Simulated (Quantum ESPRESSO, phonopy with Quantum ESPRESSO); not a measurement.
# BP (F-43m): phonons against volume, part 7 of 9

Wanted: mode Grüneisen parameters of BP and a free-energy fit over volumes.

Measurements to reproduce:
- volume expansion coefficient 9.6 1e-6/K near room temperature (given in “Thermal expansion coefficients of high thermal conducting BAs and BP materials (three times its linear coefficient)”, 2019, arxiv:1906.04101)

Quantum ESPRESSO 7.5; DFT PBE, scalar-relativistic, plane waves, GBRV ultrasoft pseudopotentials.

So far. Step 13 (Self-consistent run, V/V0 0.985): The run ends at a pressure of 2.51 GPa. Step 14 (Born charges and dielectric tensor): The Born charges sum to zero within 0.0021 e; the rest is removed before use. Acoustic frequencies in this log differ from zero by the error of the sum rule, which ph.x does not impose.

## 15. A displaced supercell

One atom (for the harmonic constants) or a pair of atoms (for the cubic ones) is moved by a few hundredths of an ångström; the forces on all atoms give a column of force constants. The threshold is tight because the forces are small.

System of this step: BP. The cell holds 54 atoms: 27 B and 27 P. Its edges and angles: a = 9.596 Å, b = 9.596 Å, c = 9.596 Å, α = 60.0°, β = 60.0°, γ = 60.0°. It derives from BP, repeated 3×3×3.

Input file disp-00001.in:

```
 &control
    calculation='scf',
    prefix='x',
    outdir='./tmp',
    pseudo_dir='./pseudo',
    tprnfor=.true.,
    disk_io='none',
 /
 &system
    ibrav=0,
    nat=54,
    ntyp=2,
    ecutwfc=40.0,
    ecutrho=240.0,
    occupations='fixed',
    nbnd=110,
 /
 &electrons
    conv_thr=1.0d-11,
    mixing_beta=0.7,
    electron_maxstep=100,
 /
ATOMIC_SPECIES
 B      10.8100  B.upf
 P      30.9738  P.upf
CELL_PARAMETERS angstrom
     0.000000000    6.785480811    6.785480811
     6.785480811    0.000000000    6.785480811
     6.785480811    6.785480811    0.000000000
ATOMIC_POSITIONS crystal
 B      0.002084176   0.000000000   0.000000000
 B      0.333333333   0.000000000   0.000000000
 B      0.666666667   0.000000000   0.000000000
 B      0.000000000   0.333333333   0.000000000
 B      0.333333333   0.333333333   0.000000000
 B      0.666666667   0.333333333   0.000000000
 B      0.000000000   0.666666667   0.000000000
 B      0.333333333   0.666666667   0.000000000
 B      0.666666667   0.666666667   0.000000000
 B      0.000000000   0.000000000   0.333333333
 B      0.333333333   0.000000000   0.333333333
 B      0.666666667   0.000000000   0.333333333
 B      0.000000000   0.333333333   0.333333333
 B      0.333333333   0.333333333   0.333333333
 B      0.666666667   0.333333333   0.333333333
 B      0.000000000   0.666666667   0.333333333
 B      0.333333333   0.666666667   0.333333333
 B      0.666666667   0.666666667   0.333333333
 B      0.000000000   0.000000000   0.666666667
 B      0.333333333   0.000000000   0.666666667
 B      0.666666667   0.000000000   0.666666667
 B      0.000000000   0.333333333   0.666666667
 B      0.333333333   0.333333333   0.666666667
 B      0.666666667   0.333333333   0.666666667
 B      0.000000000   0.666666667   0.666666667
 B      0.333333333   0.666666667   0.666666667
 B      0.666666667   0.666666667   0.666666667
 P      0.083333333   0.083333333   0.083333333
 P      0.416666667   0.083333333   0.083333333
 P      0.750000000   0.083333333   0.083333333
 P      0.083333333   0.416666667   0.083333333
 P      0.416666667   0.416666667   0.083333333
 P      0.750000000   0.416666667   0.083333333
 P      0.083333333   0.750000000   0.083333333
 P      0.416666667   0.750000000   0.083333333
 P      0.750000000   0.750000000   0.083333333
 P      0.083333333   0.083333333   0.416666667
 P      0.416666667   0.083333333   0.416666667
 P      0.750000000   0.083333333   0.416666667
 P      0.083333333   0.416666667   0.416666667
 P      0.416666667   0.416666667   0.416666667
 P      0.750000000   0.416666667   0.416666667
 P      0.083333333   0.750000000   0.416666667
 P      0.416666667   0.750000000   0.416666667
 P      0.750000000   0.750000000   0.416666667
 P      0.083333333   0.083333333   0.750000000
 P      0.416666667   0.083333333   0.750000000
 P      0.750000000   0.083333333   0.750000000
 P      0.083333333   0.416666667   0.750000000
 P      0.416666667   0.416666667   0.750000000
 P      0.750000000   0.416666667   0.750000000
 P      0.083333333   0.750000000   0.750000000
 P      0.416666667   0.750000000   0.750000000
 P      0.750000000   0.750000000   0.750000000
K_POINTS automatic
 3 3 3 0 0 0
```

Started as:

```sh
> OMP_NUM_THREADS=1 mpirun -n 4 pw.x -nk 4 -in disp-00001.in > disp-00001.out
```

The program printed:

```text
[banner, memory and clock lines left out]
Program PWSCF v.7.5

     Message from routine setup:
     using ibrav=0 with symmetry is DISCOURAGED, use correct ibrav instead

     G-vector sticks info

     bravais-lattice index     =            0
     lattice parameter (alat)  =      18.1340  a.u.
     unit-cell volume          =    4216.6590 (a.u.)^3
     number of atoms/cell      =           54
     number of atomic types    =            2
     number of electrons       =       216.00
[...]
atom    1 type  1   force =    -0.00041867   -0.01088977   -0.01088977
     atom    2 type  1   force =     0.00028742    0.00039334    0.00039334
     atom    3 type  1   force =    -0.00028452    0.00037687    0.00037687
[...]
atom   53 type  2   force =     0.00008665   -0.00001974   -0.00001974
     atom   54 type  2   force =     0.00000016   -0.00002201   -0.00002201

     Total force =     0.018014     Total SCF correction =     0.000002
     Message from routine punch:
     Nothing written, as per user request (disk_io='none')
[key lines of the parts left out:]
!    total energy              =    -593.27708638 Ry
convergence has been achieved in  17 iterations
```

It took 13 min on 4 MPI ranks of Arm Neoverse V1, shared host; 54 min of CPU time.

## 16. Phonons, V/V0 0.985

This step: DFT PBE, scalar-relativistic, plane waves, GBRV ultrasoft pseudopotentials (phonopy with Quantum ESPRESSO 4.10.0 / 7.5).

Elapsed: 13 min, on 8 threads.

Phonopy, LO-TO term from ph.x's tensors. Phonon branches along the path, in cm⁻¹:

| point | branch 1 | branch 2 | branch 3 | branch 4 | branch 5 | branch 6 |
| --- | --- | --- | --- | --- | --- | --- |
| Γ | 0 | 0 | 0 | 812 | 812 | 818 |
| halfway | 239 | 239 | 368 | 763 | 763 | 815 |
| X | 311 | 311 | 529 | 704 | 704 | 791 |
| halfway | 310 | 341 | 515 | 698 | 708 | 791 |
| U | 304 | 401 | 477 | 684 | 718 | 793 |
| jump to K | 304 | 401 | 477 | 684 | 718 | 793 |
| halfway | 213 | 271 | 374 | 767 | 778 | 797 |
| Γ | 0 | 0 | 0 | 812 | 812 | 818 |
| halfway | 177 | 177 | 352 | 788 | 788 | 800 |
| L | 225 | 225 | 509 | 765 | 767 | 767 |
| halfway | 282 | 348 | 481 | 706 | 742 | 790 |
| W | 353 | 402 | 453 | 689 | 708 | 789 |
| halfway | 332 | 346 | 502 | 697 | 706 | 790 |
| X | 311 | 311 | 529 | 704 | 704 | 791 |

The phonon branches as a text plot (rows in cm⁻¹):

```
    802 |**************************************      ************
    767 |    ***              ***            *********
    733 |       ***       ******                    *****
    699 |          ***********                        ***********
    665 |
    631 |
    597 |
    563 |
    529 |          *****                                      ***
    495 |         *     **                      *******      *
    460 |                 **                   *       ******
    426 |       **         *****             **
    392 |                ** **                         ******
    358 |     **       **       *           *         *  *****
    324 |          ******     ** **                  *  *    ****
    290 |    *  ***      *****             *          **
    256 |     **              ***                   **
    222 |                       *****          *****
    188 |  ***                           ** ***
    153 |                        ****      *
    119 |  **                      ***
     85 | *                          *  ***
     51 |                            *  *
     17 |*                            **
         Γ           X  U|K            Γ         L        W     X
```

No mode is imaginary beyond numerical noise along the path. The highest zone-centre mode (no LO–TO term) moved by +1.5 % for a volume change of -1.5 %.

The time given is that of the 2 pw.x runs on displaced cells behind this step.

## 17. Self-consistent run, V/V0 1.03

A tight ground state at this cell gives the energy of this member; its pressure is the stress at this cutoff, which can carry an offset from the finite basis.

This step: DFT PBE, scalar-relativistic, plane waves, GBRV ultrasoft pseudopotentials (Quantum ESPRESSO 7.5).

System of this step: BP. Symmetry: F-43m, No. 216, cubic system. The conventional cell has a = 4.592 Å, b = 4.592 Å, c = 4.592 Å, α = 90.00°, β = 90.00°, γ = 90.00°. Nearest to B lie 4 P at 1.99 Å. P has 4 B at 1.99 Å nearest. Farther neighbours are not listed.

Input file scf.in:

```
 &control
    calculation='scf',
    prefix='x',
    outdir='./tmp',
    pseudo_dir='./pseudo',
    tprnfor=.true.,
    tstress=.true.,
 /
 &system
    ibrav=0,
    nat=2,
    ntyp=2,
    ecutwfc=40.0,
    ecutrho=240.0,
    occupations='fixed',
    nbnd=6,
 /
 &electrons
    conv_thr=1.0d-12,
    mixing_beta=0.7,
    electron_maxstep=100,
 /
ATOMIC_SPECIES
 B      10.8100  B.upf
 P      30.9738  P.upf
CELL_PARAMETERS angstrom
     0.000000000    2.295759394    2.295759394
     2.295759394    0.000000000    2.295759394
     2.295759394    2.295759394    0.000000000
ATOMIC_POSITIONS crystal
 B      0.000000000   0.000000000   0.000000000
 P      0.250000000   0.250000000   0.250000000
K_POINTS automatic
 12 12 12 0 0 0
```

Started as:

```sh
> OMP_NUM_THREADS=1 mpirun -n 8 pw.x -nk 8 -in scf.in > scf.out
```

The program printed:

```text
[banner, memory and clock lines left out]
Program PWSCF v.7.5

     Message from routine setup:
     using ibrav=0 with symmetry is DISCOURAGED, use correct ibrav instead

     G-vector sticks info

     bravais-lattice index     =            0
     lattice parameter (alat)  =       6.1354  a.u.
     unit-cell volume          =     163.3073 (a.u.)^3
     number of atoms/cell      =            2
     number of atomic types    =            2
     number of electrons       =         8.00
[...]
atom    2 type  2   force =    -0.00000000   -0.00000000   -0.00000000

     Total force =     0.000000     Total SCF correction =     0.000000

     Computing stress (Cartesian axis) and pressure

          total   stress  (Ry/bohr**3)                   (kbar)     P=      -45.19
[...]
0.00000000  -0.00030722   0.00000000            0.00      -45.19        0.00
   0.00000000   0.00000000  -0.00030722            0.00        0.00      -45.19

     XML data file, charge density, pseudopotentials, collected wavefunctions
[key lines of the parts left out:]
!    total energy              =     -21.97275527 Ry
convergence has been achieved in  10 iterations
```

The job ended after 2 s (8 MPI ranks; 15 s of CPU time).

The run ends at a pressure of -4.52 GPa.

## 18. Zone-centre response

In a polar crystal the Born charges and ε∞ give the long-range dipole term that a finite supercell misses. They are those of this k-mesh and were not tested on a denser one; where the gap is small they converge slowly, and the LO modes with them.

Input file ph.in:

```
phonons
 &inputph
    prefix='x',
    outdir='./tmp',
    fildyn='x.dyn',
    tr2_ph=1.0d-18,
    epsil=.true.,
 /
0.000000000 0.000000000 0.000000000
```

scf.in is that of step 17.

Started as:

```sh
> OMP_NUM_THREADS=1 mpirun -n 8 ph.x -nk 8 -in ph.in > ph.out
```

The program printed:

```text
[banner, memory and clock lines left out]
Program PHONON v.7.5

     ./tmp/x.save/

     IMPORTANT: XC functional enforced from input :
     Exchange-correlation= PBE
                           (   1   4   3   4   0   0   0)
     Any further DFT definition will be discarded
     Please, verify this is what you really want

     G-vector sticks info

     Reading collected, re-writing distributed wavefunctions in ./tmp/

     Number and degeneracy of irreps per q-point
       N         xq(1)         xq(2)         xq(3)   N irreps
[...]
freq (    1) =      -0.455056 [THz] =     -15.179051 [cm-1]
     freq (    2) =      -0.455056 [THz] =     -15.179051 [cm-1]
     freq (    3) =      -0.455056 [THz] =     -15.179051 [cm-1]
     freq (    4) =      23.265882 [THz] =     776.066279 [cm-1]
     freq (    5) =      23.265882 [THz] =     776.066279 [cm-1]
     freq (    6) =      23.265882 [THz] =     776.066279 [cm-1]
 **************************************************************************

     Mode symmetry, T_d (-43m)  point group:

     freq (   1-   3) =        -15.2  [cm-1]   --> T_2  G_15 P_4   I+R
     freq (   4-   6) =        776.1  [cm-1]   --> T_2  G_15 P_4   I+R
```

Elapsed: 17 s, on 8 MPI ranks.

ε∞:

```
9.20 0.00 0.00
0.00 9.20 0.00
0.00 0.00 9.20
```

The Born charges sum to zero within 0.0029 e; the rest is removed before use. Acoustic frequencies in this log differ from zero by the error of the sum rule, which ph.x does not impose.

## 19. A displaced supercell

One atom (for the harmonic constants) or a pair of atoms (for the cubic ones) is moved by a few hundredths of an ångström; the forces on all atoms give a column of force constants. The threshold is tight because the forces are small.

System of this step: BP. The cell holds 54 atoms: 27 B and 27 P. Cell: a = 9.740 Å, b = 9.740 Å, c = 9.740 Å, α = 60.0°, β = 60.0°, γ = 60.0°. It derives from BP, repeated 3×3×3.

disp-00001.in, as its differences from that of step 15:

```diff
@@ -26,7 +26,7 @@
 CELL_PARAMETERS angstrom
-     0.000000000    6.785480811    6.785480811
-     6.785480811    0.000000000    6.785480811
-     6.785480811    6.785480811    0.000000000
+     0.000000000    6.887278181    6.887278181
+     6.887278181    0.000000000    6.887278181
+     6.887278181    6.887278181    0.000000000
 ATOMIC_POSITIONS crystal
- B      0.002084176   0.000000000   0.000000000
+ B      0.002053371   0.000000000   0.000000000
  B      0.333333333   0.000000000   0.000000000
```

Started as:

```sh
> OMP_NUM_THREADS=1 mpirun -n 4 pw.x -nk 4 -in disp-00001.in > disp-00001.out
```

The program printed:

```text
[banner, memory and clock lines left out]
Program PWSCF v.7.5

     Message from routine setup:
     using ibrav=0 with symmetry is DISCOURAGED, use correct ibrav instead

     G-vector sticks info

     bravais-lattice index     =            0
     lattice parameter (alat)  =      18.4061  a.u.
     unit-cell volume          =    4409.2982 (a.u.)^3
     number of atoms/cell      =           54
     number of atomic types    =            2
     number of electrons       =       216.00
[...]
atom    1 type  1   force =    -0.00035681   -0.00977140   -0.00977140
     atom    2 type  1   force =     0.00025848    0.00034694    0.00034694
     atom    3 type  1   force =    -0.00025543    0.00033169    0.00033169
[...]
atom   53 type  2   force =     0.00007803   -0.00001700   -0.00001700
     atom   54 type  2   force =    -0.00000007   -0.00002223   -0.00002223

     Total force =     0.016086     Total SCF correction =     0.000001
     Message from routine punch:
     Nothing written, as per user request (disk_io='none')
[key lines of the parts left out:]
!    total energy              =    -593.26268306 Ry
convergence has been achieved in  20 iterations
```

The job ended after 13 min (4 MPI ranks; 51 min of CPU time).

## 20. Phonons, V/V0 1.03

This step: DFT PBE, scalar-relativistic, plane waves, GBRV ultrasoft pseudopotentials (phonopy with Quantum ESPRESSO 4.10.0 / 7.5).

It took 13 min on 8 threads.

Phonopy, LO-TO term from ph.x's tensors. The phonon branches at the labelled points (cm⁻¹):

| point | branch 1 | branch 2 | branch 3 | branch 4 | branch 5 | branch 6 |
| --- | --- | --- | --- | --- | --- | --- |
| Γ | 0 | 0 | 0 | 776 | 776 | 779 |
| halfway | 235 | 235 | 353 | 722 | 722 | 777 |
| X | 311 | 311 | 507 | 655 | 655 | 754 |
| halfway | 310 | 338 | 494 | 651 | 660 | 751 |
| U | 304 | 393 | 459 | 642 | 672 | 749 |
| jump to K | 304 | 393 | 459 | 642 | 672 | 749 |
| halfway | 211 | 263 | 359 | 729 | 738 | 756 |
| Γ | 0 | 0 | 0 | 776 | 776 | 779 |
| halfway | 175 | 175 | 336 | 750 | 750 | 762 |
| L | 225 | 225 | 484 | 725 | 725 | 728 |
| halfway | 281 | 340 | 461 | 668 | 700 | 745 |
| W | 347 | 397 | 433 | 652 | 660 | 743 |
| halfway | 329 | 343 | 482 | 654 | 658 | 748 |
| X | 311 | 311 | 507 | 655 | 655 | 754 |

The phonon branches as a text plot (rows in cm⁻¹):

```
    764 |**************************************              ****
    732 |    ***              *****          ****************
    699 |       **         *****                    ****
    667 |         ********* **                        ***********
    634 |               ****                            **
    602 |
    569 |
    537 |
    504 |          *****                                      ***
    472 |         *     ***                     *******      *
    439 |                  ***                 *       ******
    407 |       **        **  **             **         ***
    374 |                *  **  *                      *   **
    341 |     **       **                   *         *  ******
    309 |         **********  ** **                  * **     ***
    276 |    *  **          **  *          *        ***
    244 |     **              **                  ***
    211 |                       *****        *****
    179 |  ***                   **      ** *
    146 |  **                      **      *
    114 |                          ***   **
     81 | *                          *  *
     49 |                            *  *
     16 |*                            **
         Γ           X  U|K            Γ         L        W     X
```

No mode is imaginary beyond numerical noise along the path. The highest zone-centre mode (no LO–TO term) moved by -3.0 % for a volume change of +3.0 %.

The time given is that of the 2 pw.x runs on displaced cells behind this step.

## 21. Ground state at this cell, V/V0 0.97

A tight ground state at this cell gives the energy of this member; its pressure is the stress at this cutoff, which can carry an offset from the finite basis.

This step: DFT PBE, scalar-relativistic, plane waves, GBRV ultrasoft pseudopotentials (Quantum ESPRESSO 7.5).

System of this step: BP. Symmetry: F-43m, No. 216, cubic system. The conventional cell has a = 4.501 Å, b = 4.501 Å, c = 4.501 Å, α = 90.00°, β = 90.00°, γ = 90.00°. Nearest to B lie 4 P at 1.95 Å. P has 4 B at 1.95 Å nearest. Farther neighbours are not listed.

scf.in, as its differences from that of step 18:

```diff
@@ -26,5 +26,5 @@
 CELL_PARAMETERS angstrom
-     0.000000000    2.295759394    2.295759394
-     2.295759394    0.000000000    2.295759394
-     2.295759394    2.295759394    0.000000000
+     0.000000000    2.250286803    2.250286803
+     2.250286803    0.000000000    2.250286803
+     2.250286803    2.250286803    0.000000000
 ATOMIC_POSITIONS crystal
```

Started as:

```sh
> OMP_NUM_THREADS=1 mpirun -n 8 pw.x -nk 8 -in scf.in > scf.out
```

The program printed:

```text
[banner, memory and clock lines left out]
Program PWSCF v.7.5

     Message from routine setup:
     using ibrav=0 with symmetry is DISCOURAGED, use correct ibrav instead

     G-vector sticks info

     bravais-lattice index     =            0
     lattice parameter (alat)  =       6.0138  a.u.
     unit-cell volume          =     153.7943 (a.u.)^3
     number of atoms/cell      =            2
     number of atomic types    =            2
     number of electrons       =         8.00
[...]
atom    2 type  2   force =    -0.00000000    0.00000000   -0.00000000

     Total force =     0.000000     Total SCF correction =     0.000000

     Computing stress (Cartesian axis) and pressure

          total   stress  (Ry/bohr**3)                   (kbar)     P=       52.19
[...]
0.00000000   0.00035479  -0.00000000            0.00       52.19       -0.00
  -0.00000000  -0.00000000   0.00035479           -0.00       -0.00       52.19

     XML data file, charge density, pseudopotentials, collected wavefunctions
[key lines of the parts left out:]
!    total energy              =     -21.97266445 Ry
convergence has been achieved in   9 iterations
```

Elapsed: 1.9 s, on 8 MPI ranks; 15 s of CPU time.

The run ends at a pressure of 5.22 GPa.

## 22. Zone-centre response

In a polar crystal the Born charges and ε∞ give the long-range dipole term that a finite supercell misses. They are those of this k-mesh and were not tested on a denser one; where the gap is small they converge slowly, and the LO modes with them.

ph.in is that of step 18.

scf.in is that of step 21.

Started as:

```sh
> OMP_NUM_THREADS=1 mpirun -n 8 ph.x -nk 8 -in ph.in > ph.out
```

The program printed:

```text
[banner, memory and clock lines left out]
Program PHONON v.7.5

     ./tmp/x.save/

     IMPORTANT: XC functional enforced from input :
     Exchange-correlation= PBE
                           (   1   4   3   4   0   0   0)
     Any further DFT definition will be discarded
     Please, verify this is what you really want

     G-vector sticks info

     Reading collected, re-writing distributed wavefunctions in ./tmp/

     Number and degeneracy of irreps per q-point
       N         xq(1)         xq(2)         xq(3)   N irreps
[...]
freq (    1) =       0.609307 [THz] =      20.324285 [cm-1]
     freq (    2) =       0.609307 [THz] =      20.324285 [cm-1]
     freq (    3) =       0.609307 [THz] =      20.324285 [cm-1]
     freq (    4) =      24.738156 [THz] =     825.176051 [cm-1]
     freq (    5) =      24.738156 [THz] =     825.176051 [cm-1]
     freq (    6) =      24.738156 [THz] =     825.176051 [cm-1]
 **************************************************************************

     Mode symmetry, T_d (-43m)  point group:

     freq (   1-   3) =         20.3  [cm-1]   --> T_2  G_15 P_4   I+R
     freq (   4-   6) =        825.2  [cm-1]   --> T_2  G_15 P_4   I+R
```

Wall time 17 s (8 MPI ranks); 2.2 min of CPU time.

ε∞:

```
9.16 0.00 0.00
0.00 9.16 0.00
0.00 0.00 9.16
```

The Born charges sum to zero within 0.0022 e; the rest is removed before use. Acoustic frequencies in this log differ from zero by the error of the sum rule, which ph.x does not impose.

(Part 7 of 9 ends here.)

[Logs are printed without paths, hosts, clocks, repeated set-up lines and the standing remarks that a program may print on its own settings, such as how far it seeks lower states.]

[Hosts, paths, dates, database ids (printed as entryN), source tags and the programs' standing remarks are cut or masked in the printed files.]

[A step with changed settings may run another functional than the one named; its input shows which.]

[Of the runs on displaced cells, only some may be shown.]
